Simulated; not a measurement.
# Collinear magnetic orders of Cr2HgS4, part 2 of 2

Does Cr2HgS4 prefer parallel or opposed moments?

Plane-wave spin-polarised DFT; first run at PBEsol with U = 3.5 eV on Cr d; each input names its own settings.

So far, largest site moment (μB): step 2 (start 1: ferro ++) 2.95; step 3 (order 2, typed as antiferro +−) 2.87.

### 4. Run 3 (antiferro q=(1/2,1/2,0) +−+−)

Level of this step: PBEsol with U = 3.5 eV on Cr d; plane-wave spin-polarised DFT, collinear, default PAW files, self-consistent single point.

Wavevectors q are in fractions of the reciprocal vectors of the first cell as typed.

The shells start from the occupation matrices of the lowest run so far, in the hope that the orders share one orbital state.

This order needs a doubled cell of 14 atoms.

Input file input.yaml:

```yaml
crystal:
  lattice:
    - [12.061996, 0.0, 0.0]
    - [6.030998, 3.584455, 0.0]
    - [-1.485131, 0.0, 6.725468]
  atoms:
    - { symbol: Cr, position: [0.75, 0.5, 0.5], spin: 3.0 }
    - { symbol: Cr, position: [0.25, 0.5, 0.5], spin: -3.0 }
    - { symbol: Cr, position: [0.25, 0.0, 0.5], spin: 3.0 }
    - { symbol: Cr, position: [0.75, 0.0, 0.5], spin: -3.0 }
    - { symbol: Hg, position: [0.25, 0.0, 0.0] }
    - { symbol: Hg, position: [0.75, 0.0, 0.0] }
    - { symbol: S, position: [0.3955795, 0.0, 0.313369] }
    - { symbol: S, position: [0.8955795, 0.0, 0.313369] }
    - { symbol: S, position: [0.8954635, 0.5, 0.306505] }
    - { symbol: S, position: [0.3954635, 0.5, 0.306505] }
    - { symbol: S, position: [0.1045365, 0.5, 0.693495] }
    - { symbol: S, position: [0.6045365, 0.5, 0.693495] }
    - { symbol: S, position: [0.1044205, 0.0, 0.686631] }
    - { symbol: S, position: [0.6044205, 0.0, 0.686631] }
magnetization:
  spin_polarized: true
kpoints:
  mp_grid: { grid: [4, 6, 4] }
hamiltonian:
  xc: pbesol
  hubbard:
    occupation_matrices:
      a0_more:
        matrix:
          - [0.9797, 0.008, 0.0, -0.0031, 0.0]
          - [0.008, 0.7012, 0.0, -0.1878, 0.0]
          - [0.0, 0.0, 0.6435, 0.0, 0.216]
          - [-0.0031, -0.1878, 0.0, 0.8534, 0.0]
          - [0.0, 0.0, 0.216, 0.0, 0.8497]
      a0_less:
        matrix:
          - [0.0595, 0.0035, 0.0, -0.0063, 0.0]
          - [0.0035, 0.1912, 0.0, 0.0948, 0.0]
          - [0.0, 0.0, 0.1842, 0.0, -0.0768]
          - [-0.0063, 0.0948, 0.0, 0.1316, 0.0]
          - [0.0, 0.0, -0.0768, 0.0, 0.1244]
      a1_more:
        matrix:
          - [0.9831, 0.0036, 0.0, 0.0069, 0.0]
          - [0.0036, 0.6866, 0.0, -0.2274, 0.0]
          - [0.0, 0.0, 0.6893, 0.0, 0.1945]
          - [0.0069, -0.2274, 0.0, 0.8096, 0.0]
          - [0.0, 0.0, 0.1945, 0.0, 0.8512]
      a1_less:
        matrix:
          - [0.0568, -0.0054, 0.0, 0.0024, 0.0]
          - [-0.0054, 0.1847, 0.0, 0.0972, 0.0]
          - [0.0, 0.0, 0.1995, 0.0, -0.0955]
          - [0.0024, 0.0972, 0.0, 0.1392, 0.0]
          - [0.0, 0.0, -0.0955, 0.0, 0.1315]
    sites:
      - { site: 0, l: d, u_eff: 3.5, starting_ns: [{ spin: up, occupation_matrix: a0_more }, { spin: down, occupation_matrix: a0_less }] }
      - { site: 1, l: d, u_eff: 3.5, starting_ns: [{ spin: up, occupation_matrix: a0_less }, { spin: down, occupation_matrix: a0_more }] }
      - { site: 2, l: d, u_eff: 3.5, starting_ns: [{ spin: up, occupation_matrix: a1_more }, { spin: down, occupation_matrix: a1_less }] }
      - { site: 3, l: d, u_eff: 3.5, starting_ns: [{ spin: up, occupation_matrix: a1_less }, { spin: down, occupation_matrix: a1_more }] }
    projectors: ortho-atomic
scf:
  occupations: { method: fermi_dirac, width: 0.02 }
  lower_state_search: "off"
checkpoint:
  write: ground.run
  compress: false
  write_wavefunctions: false
  write_every: 100000
```

The run is started by

```
$ dft run input.yaml --threads 4 --pin off --max-ram 8192MiB --backend cpu --events-out ev --progress --plain --runs-dir out
```

Numbers of over 12 decimals in the logs are rounded to 6 here.

What it wrote:

```text
[...]
Crystal: 14 atoms, lattice volume = 290.780 Å³
Basis set: ecut = 420 eV, 5681 PW (Γ)
Bands: 94, of which v1, the nominal top of the filled ones, is band 72 counted from 1 (71 counted from 0)
Symmetry: 2 space group operations
[...]
k-points: 52 of 96
[...]
Starting moments: Σ|m| = 12 μB on 4 of 14 sites
[...]
Free energy (F): -47809.936311 eV
[...]
Internal energy: -47809.936305 eV  (E = F + TS)
E sigma→0 (E₀):  -47809.936308 eV
Entropy (-TS):   -0.000006 eV (-0.000 meV/atom)
Fermi energy:    7.950637 eV
[...]
--- Specified on-site occupations, and those of the state reported ---
  electrons in the specified blocks: 18.8998 specified, 18.8711 found
[...]
Occupation matrices written to <dir>
[key lines of the parts left out:]
SCF converged after 15 iterations
Magnetization: -0.0000 μB (72.0000 up, 72.0000 down)
```

It took 85 s on 4 threads of Arm Neoverse V1, shared host; peak memory 2.7 GiB; 5.5 min of CPU time.

Site moment by atom:

| atom | site moment (μB) |
| --- | --- |
| Cr1 | 2.89 |
| Cr2 | -2.89 |
| Cr3 | 2.84 |
| Cr4 | -2.84 |
| Hg5 | 0.01 |
| Hg6 | -0.01 |
| S7 | -0.04 |
| S8 | 0.04 |
| S9 | -0.05 |
| S10 | 0.05 |
| S11 | 0.05 |
| S12 | -0.05 |
| S13 | -0.04 |
| S14 | 0.04 |

The run ends antiferromagnetic, with moments up to 2.89 μB, 14.1 meV an atom above the first run in free energy.

### 5. Start 4: antiferro q=(1/2,0,0) +−+−

The density is converged from the given moments; the state reached depends on that start.

To compare like with like, the orbital state of the lowest run so far is carried over.

This order needs a doubled cell of 14 atoms.

This run holds the same structure in another cell (b 7.016 → 3.584 Å, α 100.7 → 90.0°, γ 30.7 → 90.0°).

Edit input.yaml of step 4 so:

```diff
@@ -3,7 +3,7 @@
     - [12.061996, 0.0, 0.0]
-    - [6.030998, 3.584455, 0.0]
+    - [0.0, 3.584455, 0.0]
     - [-1.485131, 0.0, 6.725468]
   atoms:
-    - { symbol: Cr, position: [0.75, 0.5, 0.5], spin: 3.0 }
-    - { symbol: Cr, position: [0.25, 0.5, 0.5], spin: -3.0 }
+    - { symbol: Cr, position: [0.0, 0.5, 0.5], spin: 3.0 }
+    - { symbol: Cr, position: [0.5, 0.5, 0.5], spin: -3.0 }
     - { symbol: Cr, position: [0.25, 0.0, 0.5], spin: 3.0 }
@@ -14,6 +14,6 @@
     - { symbol: S, position: [0.8955795, 0.0, 0.313369] }
-    - { symbol: S, position: [0.8954635, 0.5, 0.306505] }
-    - { symbol: S, position: [0.3954635, 0.5, 0.306505] }
-    - { symbol: S, position: [0.1045365, 0.5, 0.693495] }
-    - { symbol: S, position: [0.6045365, 0.5, 0.693495] }
+    - { symbol: S, position: [0.1454635, 0.5, 0.306505] }
+    - { symbol: S, position: [0.6454635, 0.5, 0.306505] }
+    - { symbol: S, position: [0.3545365, 0.5, 0.693495] }
+    - { symbol: S, position: [0.8545365, 0.5, 0.693495] }
     - { symbol: S, position: [0.1044205, 0.0, 0.686631] }
@@ -23,3 +23,3 @@
 kpoints:
-  mp_grid: { grid: [4, 6, 4] }
+  mp_grid: { grid: [2, 6, 4] }
 hamiltonian:
```

What it wrote:

```text
[...]
Crystal: 14 atoms, lattice volume = 290.780 Å³
Basis set: ecut = 420 eV, 5619 PW (Γ)
Bands: 94, of which v1, the nominal top of the filled ones, is band 72 counted from 1 (71 counted from 0)
Symmetry: 2 space group operations
[...]
k-points: 24 of 48 (time reversal used)
[...]
Starting moments: Σ|m| = 12 μB on 4 of 14 sites
[...]
Free energy (F): -47810.053786 eV
[...]
Internal energy: -47810.053757 eV  (E = F + TS)
E sigma→0 (E₀):  -47810.053772 eV
Entropy (-TS):   -0.000029 eV (-0.002 meV/atom)
Fermi energy:    7.932505 eV
[...]
--- Specified on-site occupations, and those of the state reported ---
  electrons in the specified blocks: 18.8998 specified, 18.8788 found
[...]
Occupation matrices written to <dir>
[key lines of the parts left out:]
SCF converged after 15 iterations
Magnetization: 0.0000 μB (72.0000 up, 72.0000 down)
```

Elapsed: 44 s, on 4 threads; peak memory 1.5 GiB.

The run ends antiferromagnetic, with moments up to 2.90 μB, 5.71 meV an atom above the first run in free energy.

### 6. Order 5, typed as antiferro q=(0,1/2,0) +−+−

A self-consistent run from these starting moments shows which magnetic state they lead to.

To compare like with like, the orbital state of the lowest run so far is carried over.

The cell is doubled to 14 atoms to hold this order.

This run holds the same structure in another cell (a 12.062 → 6.031 Å, b 3.584 → 7.169 Å).

input.yaml, the sections that differ from step 5:

```yaml
crystal:
  lattice:
    - [6.030998, 0.0, 0.0]
    - [0.0, 7.16891, 0.0]
    - [-1.485131, 0.0, 6.725468]
  atoms:
    - { symbol: Cr, position: [0.0, 0.25, 0.5], spin: 3.0 }
    - { symbol: Cr, position: [0.0, 0.75, 0.5], spin: -3.0 }
    - { symbol: Cr, position: [0.5, 0.0, 0.5], spin: 3.0 }
    - { symbol: Cr, position: [0.5, 0.5, 0.5], spin: -3.0 }
    - { symbol: Hg, position: [0.5, 0.0, 0.0] }
    - { symbol: Hg, position: [0.5, 0.5, 0.0] }
    - { symbol: S, position: [0.791159, 0.0, 0.313369] }
    - { symbol: S, position: [0.791159, 0.5, 0.313369] }
    - { symbol: S, position: [0.290927, 0.25, 0.306505] }
    - { symbol: S, position: [0.290927, 0.75, 0.306505] }
    - { symbol: S, position: [0.709073, 0.25, 0.693495] }
    - { symbol: S, position: [0.709073, 0.75, 0.693495] }
    - { symbol: S, position: [0.208841, 0.0, 0.686631] }
    - { symbol: S, position: [0.208841, 0.5, 0.686631] }
kpoints:
  mp_grid: { grid: [4, 3, 4] }
# magnetization, hamiltonian, scf, checkpoint: as in step 5
```

What it wrote:

```text
[...]
Crystal: 14 atoms, lattice volume = 290.780 Å³
Basis set: ecut = 420 eV, 5653 PW (Γ)
Bands: 94, of which v1, the nominal top of the filled ones, is band 72 counted from 1 (71 counted from 0)
Symmetry: 2 space group operations
[...]
k-points: 20 of 48 (time reversal used)
[...]
Starting moments: Σ|m| = 12 μB on 4 of 14 sites
[...]
Free energy (F): -47809.970704 eV
[...]
Internal energy: -47809.970698 eV  (E = F + TS)
E sigma→0 (E₀):  -47809.970701 eV
Entropy (-TS):   -0.000006 eV (-0.000 meV/atom)
Fermi energy:    7.965660 eV
[...]
--- Specified on-site occupations, and those of the state reported ---
  electrons in the specified blocks: 18.8998 specified, 18.8725 found
[...]
Occupation matrices written to <dir>
[key lines of the parts left out:]
SCF converged after 15 iterations
Magnetization: 0.0000 μB (72.0000 up, 72.0000 down)
```

The job ended after 21 s (4 threads; peak memory 1.3 GiB; 83 s of CPU time).

The run ends antiferromagnetic, with moments up to 2.91 μB, 11.6 meV an atom above the first run in free energy.

### 7. Energies of the orders

Lowest of the starts tried; no proof of the ground state. Ranking, by row:

| typed order | final state | order kept | energy over the lowest (meV an atom) | energy (meV a magnetic atom) | largest moment (μB) | net moment (μB a cell) | atoms |
| --- | --- | --- | --- | --- | --- | --- | --- |
| ferro ++ | ferromagnetic | yes | 0 | 0 | 2.949 | 5.982 | 7 |
| antiferro q=(1/2,0,0) +-+- | antiferromagnetic | yes | 5.713 | 20 | 2.902 | 0 | 14 |
| antiferro q=(0,1/2,0) +-+- | antiferromagnetic | yes | 11.65 | 40.77 | 2.906 | 0 | 14 |
| antiferro q=(1/2,1/2,0) +-+- | antiferromagnetic | yes | 14.1 | 49.37 | 2.888 | 0 | 14 |
| antiferro +- | antiferromagnetic | yes | 14.84 | 51.94 | 2.873 | 0.027 | 7 |

### 8. Against a Heisenberg model

Couplings from a run on the lowest state (constrained moments), the nearest shells, then any above a tenth of the largest J:

| pair | distance (Å) | mean J (meV) | range within the shell (meV) |
| --- | --- | --- | --- |
| Cr–Cr | 3.51 | 6.09 | 0 |
| Cr–Cr | 3.58 | 6.70 | 8.0 |
| Cr–Cr | 6.03 | 0.423 | 0.82 |
| Cr–Cr | 6.16 | 0.665 | 0 |
| Cr–Cr | 6.89 | -0.291 | 0.020 |
| Cr–Cr | 7.02 | -0.874 | 0.45 |
| Cr–Cr | 7.13 | -0.187 | 0 |
| Cr–Cr | 7.17 | -0.462 | 1.2 |

With E = −Σ J e·e over ordered pairs, summed pair by pair out to 11.31 Å, the orders cost (meV a magnetic atom):

| typed order | self-consistent | from the couplings |
| --- | --- | --- |
| ferro ++ | 0.0 | 0.0 |
| antiferro q=(1/2,0,0) +-+- | 20.0 | 22.5 |
| antiferro q=(0,1/2,0) +-+- | 40.8 | 45.8 |
| antiferro q=(1/2,1/2,0) +-+- | 49.4 | 54.5 |
| antiferro +- | 51.9 | 54.4 |

### 9. Outcome

| Item | Value |
| --- | --- |
| lowest state found | ferromagnetic (typed ferro ++) |
| largest site moment in that state | 2.95 μB |
| net moment a cell in that state | 5.98 μB |
| next state | antiferromagnetic, 20.0 meV a magnetic atom higher |

In words: Of the runs that finished, the ferromagnetic state from the start «ferro ++» lies lowest, with moments up to 2.95 μB, 20 meV a magnetic atom below the next, an antiferromagnetic state. The moments on Cr change by no more than 3 % between the orders, so they keep their size. A coupling run on the lowest state with moments reads a negative rotation (-5.4 meV a cell at q = (0.00, 0.00, -0.50) of its cell, a point of a coarse mesh), so another order, collinear or not, may lie lower; for orders in the ranking the self-consistent energies outweigh this reading. The couplings rank the orders otherwise than the self-consistent runs; why was not tested.

To bear in mind: The k meshes of the cells are not all equivalent, which blurs small differences. Only 5 distinct end states were reached, which is no proof of the ground state: further patterns and wavevectors are not in the ranking. The cell is a computed entry of a database, at its computed volume; whether it is the phase that this substance takes at low temperature was not checked, so the results belong to this structure alone.

[Logs and program files are shortened in this print: banners, set-up blocks, solver, clock and traceback lines can be left out without a mark of their own.]

[Logs are printed without paths, hosts, clocks, repeated set-up lines and the standing remarks that a program may print on its own settings, such as how far it seeks lower states.]

[Hosts, paths, dates, database ids (printed as entryN), source tags and the programs' standing remarks are cut or masked in the printed files.]

[Where a cell is said to come from a database of computed structures, the database is the Materials Project.]
